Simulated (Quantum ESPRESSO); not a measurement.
# TePb (Fm-3m): functionals and potentials for phonons, part 3 of 5

How much do the vibrations of TePb (Fm-3m) move from one level of theory to another?

Quantum ESPRESSO 7.5; DFT LDA, scalar-relativistic, plane waves, GBRV ultrasoft pseudopotentials.

So far, highest optical zone-centre mode (no LO-TO term) (cm⁻¹): step 6 (zone-centre analysis) 42.9.

**9. Self-consistent run for the response, PBE, GBRV ultrasoft**

Level of this step: DFT PBE, scalar-relativistic, plane waves, GBRV ultrasoft pseudopotentials (Quantum ESPRESSO).

The input, scf.in:

```
&CONTROL
  calculation = 'scf'
  prefix      = 'x'
  outdir      = './tmp'
  pseudo_dir  = './pseudo'
  tprnfor     = .true.
  tstress     = .true.
/
&SYSTEM
  ibrav       = 2
  celldm(1)   = 12.39805544
  nat         = 2
  ntyp        = 2
  ecutwfc     = 40.0
  ecutrho     = 240.0
  occupations = 'fixed'
  nbnd        = 12
/
&ELECTRONS
  conv_thr         = 1.0d-12
  mixing_beta      = 0.7
  electron_maxstep = 100
/
ATOMIC_SPECIES
 Te    127.6000  Te.upf
 Pb    207.2000  Pb.upf
ATOMIC_POSITIONS crystal
 Te     0.500000000   0.500000000   0.500000000
 Pb     0.000000000   0.000000000   0.000000000
K_POINTS automatic
 8 8 8 0 0 0
```

Command:

```sh
$ OMP_NUM_THREADS=1 mpirun -n 4 pw.x -nk 4 -in scf.in > scf.out
```

What it wrote:

```text
[banners, grids, parts of the stress and lines that vanish by symmetry left out]
[banner, memory and clock lines left out]
Program PWSCF v.7.5

[...]
kinetic-energy cutoff     =      40.0000  Ry
     charge density cutoff     =     240.0000  Ry
     scf convergence threshold =      1.0E-12
[...]
Exchange-correlation= SLA  PW   PBE  PBE
                           (   1   4   3   4   0   0   0)
[...]
48 Sym. Ops., with inversion, found
[...]
number of k points=    29
[...]
End of self-consistent calculation
[...]
highest occupied, lowest unoccupied level (ev):     6.8138    7.6148
!    total energy              =    -190.71646082 Ry
[...]
convergence has been achieved in  13 iterations
[...]
atom    1 type  1   force =     0.00000000    0.00000000    0.00000000
     atom    2 type  2   force =     0.00000000    0.00000000   -0.00000000
     Total force =     0.000000     Total SCF correction =     0.000000
[...]
total   stress  (Ry/bohr**3)                   (kbar)     P=        0.33
[...]
XML data file, charge density, pseudopotentials, collected wavefunctions
```

Wall time 6.8 s (4 MPI ranks of Intel Xeon Platinum 8488C (Sapphire Rapids), shared host).

This step gave:

- pressure: 0.033 GPa
- gap on the k-mesh: 0.8010 eV

**10. Zone-centre response, PBE, GBRV ultrasoft**

It starts from a fresh copy of the ground state of step 9.

The input, ph.in:

```
phonons
&INPUTPH
  prefix = 'x'
  outdir = './tmp'
  fildyn = 'g.dyn'
  tr2_ph = 1.0d-18
  epsil  = .true.
/
0.000000000000 0.000000000000 0.000000000000
```

Command:

```sh
$ OMP_NUM_THREADS=1 mpirun -n 4 ph.x -nk 4 -in ph.in > ph.out
```

What it wrote:

```text
[banners, grids, parts of the stress and lines that vanish by symmetry left out]
[banner, memory and clock lines left out]
Program PHONON v.7.5

[...]
Exchange-correlation= PBE
                           (   1   4   3   4   0   0   0)
[...]
kinetic-energy cut-off    =      40.0000  Ry
     charge density cut-off    =     240.0000  Ry
     convergence threshold     =      1.0E-18
[...]
Exchange-correlation= PBE
                           (   1   4   3   4   0   0   0)
[...]
q = (   0.0000000   0.0000000   0.0000000 )
     49 Sym.Ops. (with q -> -q+G )
     G cutoff =  934.4556  (  29939 G-vectors)     FFT grid: ( 45, 45, 45)
     G cutoff =  622.9704  (  16361 G-vectors)  smooth grid: ( 36, 36, 36)
     number of k points=    29
[...]
Mode symmetry, O_h (m-3m)  point group:
[...]
Dielectric constant
[...]
End of electric fields calculation
          Dielectric constant in cartesian axis
[...]
Ey  (       -0.00000       -5.74641        0.00000 )
      Ez  (       -0.00000       -0.00000       -5.74641 )
           atom    2  Pb    Mean Z*:        5.72126
      Ex  (        5.72126        0.00000        0.00000 )
      Ey  (        0.00000        5.72126       -0.00000 )
      Ez  (        0.00000        0.00000        5.72126 )
          Effective charges Sum: Mean:       -0.02515
[...]
Effective charges (d Force / dE) in cartesian axis with asr applied:
           atom    1  Te    Mean Z*:       -5.73384
[...]
atom    2  Pb    Mean Z*:        5.73384
[...]
q = (    0.000000000   0.000000000   0.000000000 )
[...]
freq (    1) =       0.025185 [THz] =       0.840088 [cm-1]
     freq (    2) =       0.025185 [THz] =       0.840088 [cm-1]
     freq (    3) =       0.025185 [THz] =       0.840088 [cm-1]
     freq (    4) =       0.624298 [THz] =      20.824344 [cm-1]
     freq (    5) =       0.624298 [THz] =      20.824344 [cm-1]
     freq (    6) =       0.624298 [THz] =      20.824344 [cm-1]
[...]
Mode symmetry, O_h (m-3m)  point group:
     freq (   1-   3) =          0.8  [cm-1]   --> T_1u G_15  G_4- I
     freq (   4-   6) =         20.8  [cm-1]   --> T_1u G_15  G_4- I
```

Run time: 89 s. Hardware: 4 MPI ranks.

Read from the output:

| Quantity | Value |
| --- | --- |
| miss of the charge sum rule | 0.02515 e |
| largest acoustic frequency at the zone centre before the sum rule | 0.84 cm⁻¹ |
| highest optical zone-centre mode (no LO-TO term) | 20.82 cm⁻¹ |
| lowest optical zone-centre mode | 20.82 cm⁻¹ |
| mean high-frequency dielectric constant | 27.53 |
| largest Born charge in size (third of the trace) | 5.746 e |

Born charge (rows field, columns displacement), before the sum rule (e), principal values of the symmetric part by kind of site:

```csv
atom,atoms with these values,low,middle,high,mean
Te1,1,-5.75,-5.75,-5.75,-5.75
Pb2,1,5.72,5.72,5.72,5.72
```

In full for Te1:

```
-5.75  0.00  0.00
 0.00 -5.75  0.00
 0.00  0.00 -5.75
```

The acoustic modes at Γ come out as far as 0.8 cm⁻¹ from zero, where they should vanish, a small numerical error; the Born charges miss their sum rule by 0.025 e, which is fair.

**11. Zone-centre analysis, PBE, GBRV ultrasoft**

The input, dynmat.in:

```
&INPUT
  fildyn = 'g.dyn'
  asr    = 'simple'
  fileig = 'dynmat.eig'
  lperm  = .true.
/
```

Command:

```sh
$ dynmat.x -in dynmat.in > dynmat.out
```

What it wrote:

```text
[banners, grids, parts of the stress and lines that vanish by symmetry left out]
[banner, memory and clock lines left out]
Program DYNMAT v.7.5

     Reading Dynamical Matrix from file g.dyn
     ...Force constants read
     ...epsilon and Z* read
     A direction for q was not specified:TO-LO splitting will be absent

     Polarizability (A^3 units)
     multiply by 0.101576 for Clausius-Mossotti correction
       149.075730    0.000000   -0.000000
         0.000000  149.075730   -0.000000
[...]
IR activities are in (D/A)^2/amu units

# mode   [cm-1]    [THz]      IR
    1      0.00    0.0000    0.0000
    2      0.00    0.0000    0.0000
    3      0.00    0.0000    0.0000
    4     20.82    0.6241    9.6052
    5     20.82    0.6241    9.6052
    6     20.82    0.6241    9.6052

Electronic dielectric permittivity tensor (relative, adimensional)
[...]
... with zone-center polar mode contributions
[...]
0.000000  696.996893    0.000000
         0.000000    0.000000  696.996893
```

Elapsed: 0.65 s, on 1 thread.

This step gave:

| Item | Value |
| --- | --- |
| mean static dielectric constant | 697.0 |

Unit eigenvectors of the mass-weighted matrix after the sum rule; no LO-TO term. Modes at Γ, with each element's share of the kinetic energy:

```csv
mode,frequency (cm⁻¹),symmetry,Te %,Pb %
1,0.0,acoustic,38,62
2,0.0,acoustic,38,62
3,0.0,acoustic,38,62
4,20.8,T1u,62,38
5,20.8,T1u,62,38
6,20.8,T1u,62,38
```

With PBE and GBRV ultrasoft the highest optical mode lies at 21 cm⁻¹, -51.5 % from the first level, in a cell 9.1 % larger.

**12. Check by a frozen phonon, PBE, GBRV ultrasoft**

The atoms are moved along one mode, by 0.015 Å at most in any Cartesian component, and the restoring forces give its frequency without the response code: a check of the response kernel of this functional.

The input, frozen.in:

```
&CONTROL
  calculation = 'scf'
  prefix      = 'x'
  outdir      = './tmp'
  pseudo_dir  = './pseudo'
  tprnfor     = .true.
/
&SYSTEM
  ibrav       = 2
  celldm(1)   = 12.39805544
  nat         = 2
  ntyp        = 2
  ecutwfc     = 40.0
  ecutrho     = 240.0
  occupations = 'fixed'
  nbnd        = 12
/
&ELECTRONS
  conv_thr         = 1.0d-11
  mixing_beta      = 0.7
  electron_maxstep = 100
/
ATOMIC_SPECIES
 Te    127.6000  Te.upf
 Pb    207.2000  Pb.upf
ATOMIC_POSITIONS crystal
 Te     0.497713682   0.502286318   0.497713682
 Pb     0.001408071  -0.001408071   0.001408071
K_POINTS automatic
 8 8 8 0 0 0
```

Command:

```sh
$ OMP_NUM_THREADS=1 mpirun -n 4 pw.x -nk 4 -in frozen.in > frozen.out
```

What it wrote:

```text
[banners, grids, parts of the stress and lines that vanish by symmetry left out]
[banner, memory and clock lines left out]
Program PWSCF v.7.5

     G-vector sticks info

     bravais-lattice index     =            2
     lattice parameter (alat)  =      12.3981  a.u.
     unit-cell volume          =     476.4318 (a.u.)^3
     number of atoms/cell      =            2
     number of atomic types    =            2
     number of electrons       =        20.00
     number of Kohn-Sham states=           12
     kinetic-energy cutoff     =      40.0000  Ry
     charge density cutoff     =     240.0000  Ry
     scf convergence threshold =      1.0E-11
     mixing beta               =       0.7000
     number of iterations used =            8  plain     mixing
     Exchange-correlation= SLA  PW   PBE  PBE
                           (   1   4   3   4   0   0   0)

     celldm(1)=  12.398055  celldm(2)=   0.000000  celldm(3)=   0.000000
     celldm(4)=   0.000000  celldm(5)=   0.000000  celldm(6)=   0.000000

     crystal axes: (cart. coord. in units of alat)
               a(1) = (  -0.500000   0.000000   0.500000 )
               a(2) = (   0.000000   0.500000   0.500000 )
               a(3) = (  -0.500000   0.500000   0.000000 )

     reciprocal axes: (cart. coord. in units 2 pi/alat)
               b(1) = ( -1.000000 -1.000000  1.000000 )
               b(2) = (  1.000000  1.000000  1.000000 )
               b(3) = ( -1.000000  1.000000 -1.000000 )

     PseudoPot. # 1 for Te read from file:
     ./pseudo/Te.upf
     Pseudo is Ultrasoft + core correction, Zval =  6.0
     Using radial grid of  891 points,  5 beta functions with:
                l(1) =   0
                l(2) =   0
                l(3) =   1
                l(4) =   1
                l(5) =   2
     Q(r) pseudized with  6 coefficients,  rinner =    1.800   1.800   1.800
                                                       1.800   1.800

     PseudoPot. # 2 for Pb read from file:
     ./pseudo/Pb.upf
     Pseudo is Ultrasoft + core correction, Zval = 14.0
     Using radial grid of  899 points,  6 beta functions with:
                l(1) =   0
                l(2) =   0
                l(3) =   1
                l(4) =   1
                l(5) =   2
                l(6) =   2
     Q(r) pseudized with  6 coefficients,  rinner =    1.000   1.000   1.000
                                                       1.000   1.000

     atomic species   valence    mass     pseudopotential
     Te                6.00   127.60000     Te( 1.00)
     Pb               14.00   207.20000     Pb( 1.00)

      8 Sym. Ops. (no inversion) found

   Cartesian axes

     site n.     atom                  positions (alat units)
         1        Te     tau(   1) = (  -0.4977137   0.5000000   0.5000000  )
         2        Pb     tau(   2) = (  -0.0014081   0.0000000   0.0000000  )

     number of k points=    59
                       cart. coord. in units 2pi/alat
        k(    1) = (   0.0000000   0.0000000   0.0000000), wk =   0.0039062
        k(    2) = (  -0.1250000   0.1250000  -0.1250000), wk =   0.0312500
        k(    3) = (  -0.2500000   0.2500000  -0.2500000), wk =   0.0312500
        [... further k-points left out ...]

     Dense  grid:    29939 G-vectors     FFT dimensions: (  45,  45,  45)

     Smooth grid:    16361 G-vectors     FFT dimensions: (  36,  36,  36)

     Check: negative core charge=   -0.000002

     Initial potential from superposition of free atoms

     starting charge      19.9974, renormalised to      20.0000

     negative rho (up, down):  1.630E-02 0.000E+00
     Starting wfcs are   13 randomized atomic wfcs

     per-process dynamical memory:    30.8 Mb

     Self-consistent Calculation

     iteration #  1     ecut=    40.00 Ry     beta= 0.70
     Davidson diagonalization with overlap
     ethr =  1.00E-02,  avg # of iterations =  2.2

     Threshold (ethr) on eigenvalues was too large:
     Diagonalizing with lowered threshold

     Davidson diagonalization with overlap
     ethr =  2.09E-04,  avg # of iterations =  2.4

     negative rho (up, down):  1.547E-02 0.000E+00

     total energy              =    -190.70091323 Ry
     estimated scf accuracy    <       0.04043728 Ry

     iteration #  2     ecut=    40.00 Ry     beta= 0.70
     Davidson diagonalization with overlap
     ethr =  2.02E-04,  avg # of iterations =  2.7

     negative rho (up, down):  1.584E-02 0.000E+00

     total energy              =    -190.71209251 Ry
     estimated scf accuracy    <       0.01985592 Ry

     iteration #  3     ecut=    40.00 Ry     beta= 0.70
     Davidson diagonalization with overlap
     ethr =  9.93E-05,  avg # of iterations =  2.1

     negative rho (up, down):  1.580E-02 0.000E+00

     total energy              =    -190.71633111 Ry
     estimated scf accuracy    <       0.00017044 Ry

     iteration #  4     ecut=    40.00 Ry     beta= 0.70
     Davidson diagonalization with overlap
     ethr =  8.52E-07,  avg # of iterations =  6.5

     negative rho (up, down):  1.584E-02 0.000E+00

     total energy              =    -190.71643201 Ry
     estimated scf accuracy    <       0.00008067 Ry

     iteration #  5     ecut=    40.00 Ry     beta= 0.70
     Davidson diagonalization with overlap
     ethr =  4.03E-07,  avg # of iterations =  2.4

     negative rho (up, down):  1.588E-02 0.000E+00

     total energy              =    -190.71644064 Ry
     estimated scf accuracy    <       0.00000759 Ry

     iteration #  6     ecut=    40.00 Ry     beta= 0.70
     Davidson diagonalization with overlap
     ethr =  3.80E-08,  avg # of iterations =  9.0

     negative rho (up, down):  1.589E-02 0.000E+00

     total energy              =    -190.71645833 Ry
     estimated scf accuracy    <       0.00000299 Ry

     iteration #  7     ecut=    40.00 Ry     beta= 0.70
     Davidson diagonalization with overlap
     ethr =  1.49E-08,  avg # of iterations =  1.8

     negative rho (up, down):  1.594E-02 0.000E+00

     total energy              =    -190.71645701 Ry
     estimated scf accuracy    <       0.00000234 Ry

     iteration #  8     ecut=    40.00 Ry     beta= 0.70
     Davidson diagonalization with overlap
     ethr =  1.17E-08,  avg # of iterations =  3.0

     negative rho (up, down):  1.593E-02 0.000E+00

     total energy              =    -190.71645784 Ry
     estimated scf accuracy    <       0.00000014 Ry

     iteration #  9     ecut=    40.00 Ry     beta= 0.70
     Davidson diagonalization with overlap
     ethr =  7.06E-10,  avg # of iterations =  7.5

     negative rho (up, down):  1.593E-02 0.000E+00

     total energy              =    -190.71645800 Ry
     estimated scf accuracy    <       0.00000003 Ry

     iteration # 10     ecut=    40.00 Ry     beta= 0.70
     Davidson diagonalization with overlap
     ethr =  1.42E-10,  avg # of iterations =  4.2

     negative rho (up, down):  1.593E-02 0.000E+00

     total energy              =    -190.71645801 Ry
     estimated scf accuracy    <          3.1E-09 Ry

     iteration # 11     ecut=    40.00 Ry     beta= 0.70
     Davidson diagonalization with overlap
     ethr =  1.56E-11,  avg # of iterations =  6.4

     negative rho (up, down):  1.593E-02 0.000E+00

     End of self-consistent calculation

          k = 0.0000 0.0000 0.0000 (  2085 PWs)   bands (ev):

    -9.8486  -9.8485  -9.8440  -9.8439  -9.8439  -4.8410   1.0977   5.6412
     5.6426   5.6426  10.9043  10.9084

          k =-0.1250 0.1250-0.1250 (  2028 PWs)   bands (ev):

    -9.8499  -9.8498  -9.8435  -9.8420  -9.8420  -4.7158   0.7265   5.6775
     5.6786   5.8343  10.1357  10.3173

     [... levels at further k-points left out ...]

     highest occupied, lowest unoccupied level (ev):     6.8126    7.6165

!    total energy              =    -190.71645801 Ry
     estimated scf accuracy    <          8.8E-12 Ry

     The total energy is the sum of the following terms:
     one-electron contribution =     -48.27085951 Ry
     hartree contribution      =      35.90946106 Ry
     xc contribution           =     -77.79542588 Ry
     ewald contribution        =    -100.55963369 Ry

     convergence has been achieved in  11 iterations

     negative rho (up, down):  1.593E-02 0.000E+00

     Forces acting on atoms (cartesian axes, Ry/au):

     atom    1 type  1   force =    -0.00012748    0.00000000    0.00000000
     atom    2 type  2   force =     0.00012748    0.00000000    0.00000000

     Total force =     0.000180     Total SCF correction =     0.000003

     XML data file, charge density, pseudopotentials, collected wavefunctions
```

The job ended after 8.2 s (4 MPI ranks).

Numbers from this step:

| Property | Result |
| --- | --- |
| gap on the k-mesh | 0.8039 eV |
| frequency from the forces | 21.6 cm⁻¹ |
| frequency from linear response | 20.8 cm⁻¹ |

The forces give 21.6 cm⁻¹ against 20.8 cm⁻¹ from linear response after the sum rule.

**13. Relaxing the cell and atoms, optB88-vdW, GBRV ultrasoft**

The potential files stay those of the level before; they were made for another functional, which input_dft overrides.

This step: DFT optB88-vdW, scalar-relativistic, plane waves, GBRV ultrasoft pseudopotentials (Quantum ESPRESSO 7.5).

The input, relax.in:

```
&CONTROL
  calculation   = 'vc-relax'
  prefix        = 'x'
  outdir        = './tmp'
  pseudo_dir    = './pseudo'
  tprnfor       = .true.
  tstress       = .true.
  forc_conv_thr = 2.0d-05
  etot_conv_thr = 1.0d-07
  nstep         = 40
/
&SYSTEM
  ibrav       = 2
  celldm(1)   = 12.0435533
  nat         = 2
  ntyp        = 2
  ecutwfc     = 48
  ecutrho     = 288.0
  input_dft   = 'vdw-df-obk8'
  occupations = 'fixed'
  nbnd        = 12
/
&ELECTRONS
  conv_thr         = 1.0d-11
  mixing_beta      = 0.7
  electron_maxstep = 100
/
&IONS
/
&CELL
  press_conv_thr = 0.2
/
ATOMIC_SPECIES
 Te    127.6000  Te.upf
 Pb    207.2000  Pb.upf
ATOMIC_POSITIONS crystal
 Te     0.500000000   0.500000000   0.500000000
 Pb     0.000000000   0.000000000   0.000000000
K_POINTS automatic
 8 8 8 0 0 0
```

Command:

```sh
$ OMP_NUM_THREADS=1 mpirun -n 4 pw.x -nk 4 -in relax.in > relax.out
```

What it wrote:

```text
[banners, grids, parts of the stress and lines that vanish by symmetry left out]
[banner, memory and clock lines left out]
Program PWSCF v.7.5

[...]
Exchange-correlation= VDW-DF-OBK8
                           (   1   4  23   0   1   0   0)
[...]
kinetic-energy cutoff     =      48.0000  Ry
     charge density cutoff     =     288.0000  Ry
     scf convergence threshold =      1.0E-11
[...]
energy convergence thresh.=      1.0E-07
     force convergence thresh. =      2.0E-05
     press convergence thresh. =      2.0E-01
     Exchange-correlation= VDW-DF-OBK8
                           (   1   4  23   0   1   0   0)
[...]
48 Sym. Ops., with inversion, found
[...]
number of k points=    29
[...]
End of self-consistent calculation
[...]
highest occupied, lowest unoccupied level (ev):     7.9779    8.6435
[...]
scf convergence threshold =      1.0E-13
[...]
press convergence thresh. =      2.0E-01
     Exchange-correlation= VDW-DF-OBK8
                           (   1   4  23   0   1   0   0)
[...]
48 Sym. Ops., with inversion, found
[...]
number of k points=    29
[...]
c_bands:  1 eigenvalues not converged
[...]
c_bands:  1 eigenvalues not converged
[...]
End of self-consistent calculation
[...]
highest occupied, lowest unoccupied level (ev):     6.7553    7.5865
!    total energy              =    -191.27238818 Ry
[...]
convergence has been achieved in  13 iterations
[...]
atom    1 type  1   force =     0.00000000   -0.00000000    0.00000000
     atom    2 type  2   force =    -0.00000000    0.00000000   -0.00000000
     Total force =     0.000000     Total SCF correction =     0.000000
[...]
total   stress  (Ry/bohr**3)                   (kbar)     P=        0.02
[...]
XML data file, charge density, pseudopotentials, collected wavefunctions
```

Run time: 73 s. Hardware: 4 MPI ranks; 4.8 min of CPU time.

Step by step:

```
step  energy less that of the first step (eV)  largest force (eV/Å)  pressure (GPa)  volume (Å³)
   1                                   0.0000                0.0000            3.98        64.72
   2                                  -0.0281                0.0000            2.85        66.04
   3                                  -0.0490                0.0000            1.72        67.51
   4                                  -0.0625                0.0000            0.24        69.76
   5                                  -0.0628                0.0000            0.02        70.14
   6                                  -0.0628                0.0000            0.00        70.17
   7                                  -0.0641                0.0000            0.00        70.17
```

| conventional cell, symmetrised | before | after | change |
| --- | --- | --- | --- |
| a (Å) | 6.373 | 6.547 | +2.7 % |
| b (Å) | 6.373 | 6.547 | +2.7 % |
| c (Å) | 6.373 | 6.547 | +2.7 % |
| volume (Å³/atom) | 32.36 | 35.08 | +8.4 % |

The relaxed structure:

```
Te Pb
1.0
    -3.27370    0.00000    3.27370
     0.00000    3.27370    3.27370
    -3.27370    3.27370    0.00000
Te Pb
1 1
Direct
  0.50000 0.50000 0.50000
  0.00000 0.00000 0.00000
```

Read from the output:

- volume per atom: 35.08 Å³
- pressure: 0.002 GPa
- gap on the k-mesh: 0.8312 eV

The volume changes by +8.4 % from the cell with which this run began.

(Continued in part 4 of 5.)

[Host names and launcher messages were left out of these logs when they were recorded.]

[Logs are printed without paths, hosts, clocks, repeated set-up lines and the standing remarks that a program may print on its own settings, such as how far it seeks lower states.]

[Hosts, paths, dates, database ids (printed as entryN), source tags and the programs' standing remarks are cut or masked in the printed files.]
